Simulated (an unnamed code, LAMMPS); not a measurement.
## Site preference of Al in place of Si in glassy 54SiO2-34B2O3-6CaO-6Na2O (mol %) (127 atoms)

Aim: make Al in place of Si at several sites of glassy 54SiO2-34B2O3-6CaO-6Na2O (mol %) (127 atoms), relax each, and compare their energies.

Method: Kohn-Sham DFT, LDA, PAW (set soft_2), plane waves, in the unnamed code.

### Step 1. The starting structure

The cell holds 127 atoms: 19 Si, 24 B, 2 Ca, 4 Na and 78 O. Its edges and angles: a = 11.532 Å, b = 11.532 Å, c = 11.532 Å, α = 90.0°, β = 90.0°, γ = 90.0°. 127 atoms (19 Si, 24 B, 2 Ca, 4 Na, 78 O) placed at random at 2.17 g/cm³, melted at 3000 K for 20 ps at fixed volume with the Buckingham and Coulomb pair potential of Guillot and Sator (Geochim. Cosmochim. Acta 71, 1249 (2007)) with the boron terms of Wang et al. (J. Non-Cryst. Solids 498, 294 (2018)). Quenched from 3000 K to 300 K at 50 K/ps and fixed volume, held 10 ps at zero pressure, then minimised at fixed cell.

What the set-up can't give: The quench rate of 50 K/ps far exceeds what a furnace or splat quench reaches, so expect more defects and frozen-in strain than in a real sample. The starting topology of bonds comes from the classical model, and needn't be the one that DFT or experiment would give. Only the Γ point is sampled, in a cell whose shortest periodic width is 12 Å.

### Step 2. Single point at the start

A single point comes first, to see the forces before anything moves.

input.yaml reads:

```yaml
crystal:
  lattice:
    - [11.53193, 0.0, 0.0]
    - [0.0, 11.53193, 0.0]
    - [0.0, 0.0, 11.53193]
  atoms:
    - { symbol: Si, position: [0.67297, 0.50462, 0.50976] }
    - { symbol: Si, position: [0.66354, 0.24971, 0.02688] }
    - { symbol: Si, position: [0.84062, 0.02066, 0.14978] }
    - { symbol: Si, position: [0.0949, 0.24834, 0.09411] }
    - { symbol: Si, position: [0.17109, 0.95911, 0.79708] }
    - { symbol: Si, position: [0.42037, 0.2159, 0.04254] }
    - { symbol: Si, position: [0.57013, 0.0155, 0.09491] }
    - { symbol: Si, position: [0.29481, 0.66126, 0.95243] }
    - { symbol: Si, position: [0.03281, 0.73574, 0.5515] }
    - { symbol: Si, position: [0.52735, 0.79632, 0.98237] }
    - { symbol: Si, position: [0.4704, 0.58113, 0.34787] }
    - { symbol: Si, position: [0.84309, 0.58856, 0.30347] }
    - { symbol: Si, position: [0.70461, 0.02069, 0.51599] }
    - { symbol: Si, position: [0.36879, 0.13627, 0.79946] }
    - { symbol: Si, position: [0.07793, 0.01461, 0.54717] }
    - { symbol: Si, position: [0.92362, 0.37861, 0.73869] }
    - { symbol: Si, position: [0.22184, 0.4549, 0.05792] }
    - { symbol: Si, position: [0.78323, 0.5687, 0.03824] }
    - { symbol: Si, position: [0.27557, 0.03302, 0.34887] }
    - { symbol: B, position: [0.45836, 0.39574, 0.21374] }
    - { symbol: B, position: [0.78154, 0.59555, 0.7024] }
    - { symbol: B, position: [0.03024, 0.24692, 0.53568] }
    - { symbol: B, position: [0.08012, 0.34553, 0.33525] }
    - { symbol: B, position: [0.8604, 0.95356, 0.79406] }
    - { symbol: B, position: [0.86099, 0.85275, 0.58055] }
    - { symbol: B, position: [0.02446, 0.92222, 0.00779] }
    - { symbol: B, position: [0.8288, 0.17928, 0.85959] }
    - { symbol: B, position: [0.54462, 0.98075, 0.7056] }
    - { symbol: B, position: [0.57777, 0.7657, 0.23635] }
    - { symbol: B, position: [0.38739, 0.23447, 0.36863] }
    - { symbol: B, position: [0.73657, 0.27015, 0.46959] }
    - { symbol: B, position: [0.99429, 0.42307, 0.96548] }
    [... 89 atom lines left out ...]
    - { symbol: O, position: [0.49249, 0.8733, 0.70336] }
    - { symbol: O, position: [0.81891, 0.69772, 0.99046] }
    - { symbol: O, position: [0.17056, 0.42327, 0.36182] }
    - { symbol: O, position: [0.33139, 0.56352, 0.36937] }
    - { symbol: O, position: [0.68856, 0.80228, 0.26894] }
    - { symbol: O, position: [0.75888, 0.28324, 0.35103] }
kpoints:
  mp_grid: { grid: [1, 1, 1] }
hamiltonian:
  xc: lda
scf:
  occupations: { method: fixed }
output:
  forces: true
```

On the command line:

```bash
$ dft run input.yaml --threads 4 --pin off --max-ram 8192MiB --backend cpu --events-out ev --progress --plain --runs-dir out
```

Numbers of over 12 decimals in the logs are rounded to 6 here.

What it wrote:

```text
[...]
Pseudopotentials: kind: paw
Pseudopotential: Si, paw, valence charge 4, recommended cutoff 420 eV (normal), Si.paw
Pseudopotential: B, paw, valence charge 3, recommended cutoff 420 eV (normal), B.paw
Pseudopotential: Ca, paw, valence charge 10, recommended cutoff 420 eV (normal), Ca.paw
Pseudopotential: Na, paw, valence charge 9, recommended cutoff 420 eV (normal), Na.paw
Pseudopotential: O, paw, valence charge 6, recommended cutoff 420 eV (normal), O.paw
[... 3 lines on functional and potentials left out ...]
Crystal: 127 atoms, lattice volume = 1533.578 Å³
Basis set: ecut = 420 eV, 30047 PW (Γ)
Bands: 463, of which v1, the nominal top of the filled ones, is band 336 counted from 1 (335 counted from 0)
Symmetry: 1 space group operations
Space group: P1 (ITA 1), of the structure as read, at distance tolerance 1.2e-4 Å
k-points: 1
[... 16 lines on functional and potentials left out ...]
Initial density: superposition of atomic densities (neutral atoms: chi_scale 0, normalization atom), corrected by the library's trained network
Initial wavefunctions: pseudopotential atomic-orbital guess
[...]
SCF iter   1: F=—  HF=-68001.074639 eV  |F-HF|=—  |Δ(HF+E_count)|=         —  Δρ=1.39e-2  dr2=2.86e0  ethr=1.77e-3  ⟨swp⟩=6.0  Hψ=1553  notcnv=0  defer=124
preconditioner: auto → Resta (q_TF=auto, 2.378 Å⁻¹)  ε∞=3.1  [insulator: Δε(μ)=2.394 eV  Ē_g=16.767 eV  n_scr=364 (ndim 8)  ℏωp=24.4 eV  f_vac=0.157  ε∞_Penn≈3.1]
SCF iter   2: F=—  HF=-68000.294289 eV  |F-HF|=—  |Δ(HF+E_count)|=   7.80e-1  Δρ=4.23e-3  dr2=1.86e-1  ethr=4.26e-4  ⟨swp⟩=3.0  Hψ=711  notcnv=0  defer=125
SCF iter   3: F=—  HF=-68000.244496 eV  |F-HF|=—  |Δ(HF+E_count)|=   4.98e-2  Δρ=1.88e-3  dr2=6.38e-2  ethr=2.77e-5  ⟨swp⟩=4.0  Hψ=588  notcnv=0  defer=102
automatic band count: iteration 3 solves 440 bands in place of 463: the levels show a gap, and the empty bands left out lie too high to hold charge; the band table lists the bands solved (type scf.n_extra_bands for more)
SCF iter   4: F=—  HF=-68000.224842 eV  |F-HF|=—  |Δ(HF+E_count)|=   1.97e-2  Δρ=9.89e-4  dr2=1.43e-2  ethr=9.49e-6  ⟨swp⟩=4.0  Hψ=590  notcnv=0  defer=102
SCF iter   5: F=—  HF=-68000.221711 eV  |F-HF|=—  |Δ(HF+E_count)|=   3.13e-3  Δρ=2.72e-4  dr2=1.47e-3  ethr=2.13e-6  ⟨swp⟩=3.0  Hψ=720  notcnv=0  defer=102
[...]
SCF iter  10: F=—  HF=-68000.221608 eV  |F-HF|=—  |Δ(HF+E_count)|=   1.94e-7  Δρ=3.93e-6  dr2=2.28e-7  ethr=1.18e-10  ⟨swp⟩=3.0  Hψ=664  notcnv=0  defer=101
SCF iter  11: F=-68000.221608 eV  HF=-68000.221608 eV  |F-HF|=5.33e-9  |Δ(HF+E_count)|=   2.15e-8  Δρ=1.13e-6  dr2=2.28e-8  ethr=1.49e-11  ⟨swp⟩=4.0  Hψ=1360  notcnv=0
SCF 1 converged in 11 iterations: F = -68000.221608 eV  dr2 = 2.28e-8
[...]
SCF converged after 11 iterations
Free energy (F): -68000.221608 eV
Harris-Foulkes:  -68000.221608 eV  (|F-HF|=5.33e-9)
Internal energy: -68000.221608 eV  (E = F + TS)
E sigma→0 (E₀):  -68000.221608 eV
Fermi energy:    4.674564 eV
--- Per-component energies (eV) ---
[...]
Σ components = -68000.221608   (vs F -68000.221608, Δ=0.00e0)
--- Forces (eV/Å), atoms counted from 1 ---
  atom   1  Si     0.96633545     0.08880850    -2.02125667
  atom   2  Si     2.43505655     1.37436703    -0.42767884
  atom   3  Si    -1.34610865    -0.46009372     0.61822039
  atom   4  Si     0.43133097     1.80108632     0.69446277
[...]
atom 127  O      0.17610124     0.38574688    -0.46931584
  max |Σ_I F_I| component: 1.53e-4 eV/Å
```

Run time: 19 s. Hardware: 4 threads of Arm Neoverse V1, shared host; peak memory 1.9 GiB.

The r.m.s. force at the start is 0.90 eV/Å.

### Step 3. Relaxation

With the cell held, the atoms are moved downhill towards a nearby minimum.

input.yaml reads:

```yaml
crystal:
  lattice:
    - [11.53193, 0.0, 0.0]
    - [0.0, 11.53193, 0.0]
    - [0.0, 0.0, 11.53193]
  atoms:
    [... the 127 atom lines of step 2 ...]
kpoints:
  mp_grid: { grid: [1, 1, 1] }
hamiltonian:
  xc: lda
scf:
  occupations: { method: fixed }
output:
  forces: true
relax:
  f_tol: 0.05
  max_steps: 120
```

What it wrote:

```text
[...]
Crystal: 127 atoms, lattice volume = 1533.578 Å³
Basis set: ecut = 420 eV, 30047 PW (Γ)
Bands: 463, of which v1, the nominal top of the filled ones, is band 336 counted from 1 (335 counted from 0)
Symmetry: 1 space group operations
[...]
k-points: 1
[...]
SCF iter   1: F=—  HF=-68001.074636 eV  |F-HF|=—  |Δ(HF+E_count)|=         —  Δρ=1.39e-2  dr2=2.86e0  ethr=1.77e-3  ⟨swp⟩=6.0  Hψ=1553  notcnv=0  defer=124
[...]
SCF iter   7: F=-68000.221595 eV  HF=-68000.221602 eV  |F-HF|=6.80e-6  |Δ(HF+E_count)|=   1.86e-5  Δρ=4.44e-5  dr2=3.25e-5  ethr=9.30e-9  ⟨swp⟩=3.0  Hψ=1471  notcnv=0
SCF 1 converged in 7 iterations: F = -68000.221595 eV  dr2 = 3.25e-5
[...]
relax step   1: F+E_penalty+E_count = -68000.22159547 eV  Δ(F+E_penalty+E_count) = +0.000e0 eV  max|allowed force component| = 3.338e0 eV/Å  Δτ_max = 0.0000 Å  (7 SCF iters, dr2 threshold 6.25e-5 eV, accepted)
[... from here on, the SCF cycles and remarks between the steps are left out ...]
relax step   2: F+E_penalty+E_count = -68004.15270297 eV  Δ(F+E_penalty+E_count) = -3.931e0 eV  max|allowed force component| = 2.329e0 eV/Å  Δτ_max = 0.1948 Å  (7 SCF iters, dr2 threshold 1.00e-4 eV, accepted)
relax step   3: F+E_penalty+E_count = -68006.49708264 eV  Δ(F+E_penalty+E_count) = -2.344e0 eV  max|allowed force component| = 6.126e-1 eV/Å  Δτ_max = 0.1949 Å  (7 SCF iters, dr2 threshold 1.00e-4 eV, accepted)
relax step   4: F+E_penalty+E_count = -68007.19994802 eV  Δ(F+E_penalty+E_count) = -7.029e-1 eV  max|allowed force component| = 8.741e-1 eV/Å  Δτ_max = 0.1903 Å  (7 SCF iters, dr2 threshold 2.60e-5 eV, accepted)
relax step   5: F+E_penalty+E_count = -68007.64349203 eV  Δ(F+E_penalty+E_count) = -4.435e-1 eV  max|allowed force component| = 6.176e-1 eV/Å  Δτ_max = 0.1950 Å  (7 SCF iters, dr2 threshold 5.29e-5 eV, accepted)
relax step   6: F+E_penalty+E_count = -68007.89383785 eV  Δ(F+E_penalty+E_count) = -2.503e-1 eV  max|allowed force component| = 4.380e-1 eV/Å  Δτ_max = 0.1948 Å  (7 SCF iters, dr2 threshold 1.00e-4 eV, accepted)
relax step   7: F+E_penalty+E_count = -68008.06034820 eV  Δ(F+E_penalty+E_count) = -1.665e-1 eV  max|allowed force component| = 1.201e0 eV/Å  Δτ_max = 0.2000 Å  (7 SCF iters, dr2 threshold 9.58e-5 eV, accepted)
relax step   8: F+E_penalty+E_count = -68008.30287331 eV  Δ(F+E_penalty+E_count) = -2.425e-1 eV  max|allowed force component| = 4.670e-1 eV/Å  Δτ_max = 0.1047 Å  (5 SCF iters, dr2 threshold 1.00e-4 eV, accepted)
relax step   9: F+E_penalty+E_count = -68008.45254152 eV  Δ(F+E_penalty+E_count) = -1.497e-1 eV  max|allowed force component| = 3.775e-1 eV/Å  Δτ_max = 0.1949 Å  (6 SCF iters, dr2 threshold 3.30e-5 eV, accepted)
relax step  10: F+E_penalty+E_count = -68008.59262378 eV  Δ(F+E_penalty+E_count) = -1.401e-1 eV  max|allowed force component| = 2.865e-1 eV/Å  Δτ_max = 0.1970 Å  (6 SCF iters, dr2 threshold 2.15e-5 eV, accepted)
relax step  11: F+E_penalty+E_count = -68008.72938038 eV  Δ(F+E_penalty+E_count) = -1.368e-1 eV  max|allowed force component| = 2.169e-1 eV/Å  Δτ_max = 0.1959 Å  (6 SCF iters, dr2 threshold 4.73e-5 eV, accepted)
relax step  12: F+E_penalty+E_count = -68008.83907913 eV  Δ(F+E_penalty+E_count) = -1.097e-1 eV  max|allowed force component| = 3.261e-1 eV/Å  Δτ_max = 0.1930 Å  (6 SCF iters, dr2 threshold 2.69e-5 eV, accepted)
relax step  13: F+E_penalty+E_count = -68008.99789528 eV  Δ(F+E_penalty+E_count) = -1.588e-1 eV  max|allowed force component| = 2.890e-1 eV/Å  Δτ_max = 0.2000 Å  (6 SCF iters, dr2 threshold 6.09e-5 eV, accepted)
relax step  14: F+E_penalty+E_count = -68009.07194494 eV  Δ(F+E_penalty+E_count) = -7.405e-2 eV  max|allowed force component| = 4.664e-1 eV/Å  Δτ_max = 0.1210 Å  (6 SCF iters, dr2 threshold 6.56e-5 eV, accepted)
relax step  15: F+E_penalty+E_count = -68009.11004456 eV  Δ(F+E_penalty+E_count) = -3.810e-2 eV  max|allowed force component| = 2.983e-1 eV/Å  Δτ_max = 0.0444 Å  (5 SCF iters, dr2 threshold 1.00e-4 eV, accepted)
relax step  16: F+E_penalty+E_count = -68009.13962456 eV  Δ(F+E_penalty+E_count) = -2.958e-2 eV  max|allowed force component| = 3.682e-1 eV/Å  Δτ_max = 0.0618 Å  (6 SCF iters, dr2 threshold 3.64e-5 eV, accepted)
relax step  17: F+E_penalty+E_count = -68009.16837104 eV  Δ(F+E_penalty+E_count) = -2.875e-2 eV  max|allowed force component| = 1.391e-1 eV/Å  Δτ_max = 0.0429 Å  (5 SCF iters, dr2 threshold 5.55e-5 eV, accepted)
relax step  18: F+E_penalty+E_count = -68009.19190013 eV  Δ(F+E_penalty+E_count) = -2.353e-2 eV  max|allowed force component| = 1.225e-1 eV/Å  Δτ_max = 0.0837 Å  (7 SCF iters, dr2 threshold 2.76e-6 eV, accepted)
relax step  19: F+E_penalty+E_count = -68009.19776230 eV  Δ(F+E_penalty+E_count) = -5.862e-3 eV  max|allowed force component| = 2.970e-1 eV/Å  Δτ_max = 0.2000 Å  (10 SCF iters, accepted)
relax step  20: F+E_penalty+E_count = -68009.23596622 eV  Δ(F+E_penalty+E_count) = -3.820e-2 eV  max|allowed force component| = 8.445e-2 eV/Å  Δτ_max = 0.0783 Å  (5 SCF iters, dr2 threshold 6.83e-5 eV, accepted)
relax step  21: F+E_penalty+E_count = -68009.18236600 eV  Δ(F+E_penalty+E_count) = +5.360e-2 eV  max|allowed force component| = 3.379e-1 eV/Å  Δτ_max = 0.1590 Å  (10 SCF iters, rejected (line search))
relax step  22: F+E_penalty+E_count = -68009.24836111 eV  Δ(F+E_penalty+E_count) = -1.239e-2 eV  max|allowed force component| = 5.920e-2 eV/Å  Δτ_max = 0.0701 Å  (9 SCF iters, accepted)
relax step  23: F+E_penalty+E_count = -68009.24520880 eV  Δ(F+E_penalty+E_count) = +3.152e-3 eV  max|allowed force component| = 1.927e-1 eV/Å  Δτ_max = 0.0286 Å  (8 SCF iters, rejected (line search))
relax step  24: F+E_penalty+E_count = -68009.25144816 eV  Δ(F+E_penalty+E_count) = -3.087e-3 eV  max|allowed force component| = 3.548e-2 eV/Å  Δτ_max = 0.0143 Å  (7 SCF iters, accepted)
SCF converged after 7 iterations
Free energy (F): -68009.251448 eV
[...]
Internal energy: -68009.251448 eV  (E = F + TS)
E sigma→0 (E₀):  -68009.251448 eV
Fermi energy:    3.053980 eV
[...]
Σ components = -68009.251448   (vs F -68009.251448, Δ=0.00e0)
--- Forces (eV/Å), atoms counted from 1 ---
  atom   1  Si    -0.01322594     0.00711525    -0.00561329
  atom   2  Si     0.00229237    -0.00045981     0.01147830
  atom   3  Si     0.00286617     0.00823175    -0.00183551
  atom   4  Si    -0.00208739     0.00423109     0.01344947
[...]
atom 127  O     -0.00154212    -0.00502036    -0.00532572
  max |Σ_I F_I| component: 1.53e-4 eV/Å
--- Relaxed structure (24 steps of the walk, 22 accepted, 0 SCFs on fresh bases) ---
  F+E_penalty+E_count = -68009.25144816 eV   max|allowed force component| = 3.548e-2 eV/Å
  atoms:
    - { symbol: Si, position: [0.693794, 0.481134, 0.489061] }
    - { symbol: Si, position: [0.649628, 0.231953, -0.00213491] }
    - { symbol: Si, position: [0.836984, 0.010749, 0.138330] }
    - { symbol: Si, position: [0.098077, 0.275408, 0.116843] }
[...]
- { symbol: O, position: [0.749239, 0.274594, 0.316129] }
```

Elapsed: 5.4 min, on 4 threads; peak memory 1.9 GiB.

The relaxation converged after 24 steps, 9.03 eV below its start, with a largest force component of 0.035 eV/Å.

### Step 4. Single point at the relaxed geometry

The electronic structure is read at the final geometry, in a run of its own.

input.yaml reads:

```yaml
crystal:
  lattice:
    - [11.53193, 0.0, 0.0]
    - [0.0, 11.53193, 0.0]
    - [0.0, 0.0, 11.53193]
  atoms:
    - { symbol: Si, position: [0.69379, 0.48113, 0.48906] }
    - { symbol: Si, position: [0.64963, 0.23195, 0.99787] }
    - { symbol: Si, position: [0.83698, 0.01075, 0.13833] }
    - { symbol: Si, position: [0.09808, 0.27541, 0.11684] }
    - { symbol: Si, position: [0.16941, 0.95828, 0.80514] }
    - { symbol: Si, position: [0.40351, 0.19707, 0.05606] }
    [... 115 atom lines left out ...]
    - { symbol: O, position: [0.50323, 0.87731, 0.69426] }
    - { symbol: O, position: [0.81326, 0.69033, 0.9693] }
    - { symbol: O, position: [0.17958, 0.45882, 0.37666] }
    - { symbol: O, position: [0.35333, 0.56003, 0.36878] }
    - { symbol: O, position: [0.64882, 0.82332, 0.19913] }
    - { symbol: O, position: [0.74924, 0.27459, 0.31613] }
kpoints:
  mp_grid: { grid: [1, 1, 1] }
hamiltonian:
  xc: lda
scf:
  occupations: { method: fixed }
output:
  forces: true
  stress: true
  populations: intrinsic
  dos:
    method: { smearing: { sigma: 0.15 } }
    de: 0.1
    projected: { site_lists: { B: [B], Ca: [Ca], Na: [Na], O: [O], Si: [Si] } }
  eigenvalues: true
  write_density: true
  write_potential: true
  volumetric_format: npy
```

What it wrote:

```text
[...]
Crystal: 127 atoms, lattice volume = 1533.578 Å³
Basis set: ecut = 420 eV, 30047 PW (Γ)
Bands: 463, of which v1, the nominal top of the filled ones, is band 336 counted from 1 (335 counted from 0)
Symmetry: 1 space group operations
[...]
k-points: 1
[...]
SCF iter   1: F=—  HF=-68009.980647 eV  |F-HF|=—  |Δ(HF+E_count)|=         —  Δρ=1.34e-2  dr2=2.46e0  ethr=1.77e-3  ⟨swp⟩=6.0  Hψ=1688  notcnv=0  defer=125
[...]
SCF iter  10: F=-68009.251444 eV  HF=-68009.251444 eV  |F-HF|=4.14e-8  |Δ(HF+E_count)|=   2.03e-7  Δρ=2.72e-6  dr2=9.78e-8  ethr=1.49e-11  ⟨swp⟩=24.0  Hψ=4656  notcnv=0
SCF 1 converged in 10 iterations: F = -68009.251444 eV  dr2 = 9.78e-8
[...]
SCF converged after 10 iterations
Free energy (F): -68009.251444 eV
[...]
Internal energy: -68009.251444 eV  (E = F + TS)
E sigma→0 (E₀):  -68009.251444 eV
Fermi energy:    3.053784 eV
[...]
--- Forces (eV/Å), atoms counted from 1 ---
  atom   1  Si    -0.01233418     0.00878888    -0.00565294
  atom   2  Si     0.00253144    -0.00058552     0.00832612
  atom   3  Si     0.00708494     0.00731067    -0.00323367
  atom   4  Si    -0.00417118     0.00278001     0.01550359
  atom   5  Si    -0.00765511    -0.00461503     0.00304270
  atom   6  Si    -0.00334623     0.01327268    -0.00041626
  atom   7  Si    -0.00067363    -0.01675793     0.01062534
  atom   8  Si    -0.00531368     0.00443003    -0.01122458
  atom   9  Si     0.00151100    -0.00381264     0.01444570
  atom  10  Si     0.01783414     0.00606734     0.01365125
  atom  11  Si     0.00755630     0.01348018     0.00627461
  atom  12  Si     0.01796484    -0.00446703     0.02010527
  atom  13  Si     0.00287139    -0.00839475     0.00555813
  atom  14  Si    -0.00066853    -0.01213124     0.00473062
[...]
atom 126  O     -0.00322187     0.00852935    -0.01020670
  atom 127  O     -0.00196787    -0.00344856    -0.00556773
  max |Σ_I F_I| component: 1.49e-4 eV/Å
--- Stress (GPa, compression-positive) ---
       -1.346484       0.201128       0.665219
        0.201128      -3.295617      -0.295790
        0.665219      -0.295790      -2.485382
  P = ⅓ Tr σ = -2.3758 GPa (-23.758 kbar)
--- Band table (eV) ---
[...]
--- intrinsic populations: 127 sites ---
  site symbol       q [e]
     0     Si      2.2634
     1     Si      2.2792
     2     Si      2.2423
[...]
126      O      6.4089
  spilling = 0.000000 (of n_electrons = 672.000000)
```

It took 34 s on 4 threads; peak memory 2.1 GiB.

Read from the output:

```
free energy                                      : -68009.2514 eV
free energy per atom                             : -535.5059 eV/atom
SCF cycles                                       : 10
pressure                                         : -2.376 GPa
r.m.s. force component                           : 0.00861 eV/Å
longest force                                    : 0.04136 eV/Å
Fermi energy                                     : 3.054 eV
gap (highest filled to lowest empty level) : 4.034 eV
```

[end of part 1 of 2]

[Logs are printed without paths, hosts, clocks, repeated set-up lines and the standing remarks that a program may print on its own settings, such as how far it seeks lower states.]

[Hosts, paths, dates, database ids (printed as entryN), source tags and the programs' standing remarks are cut or masked in the printed files.]
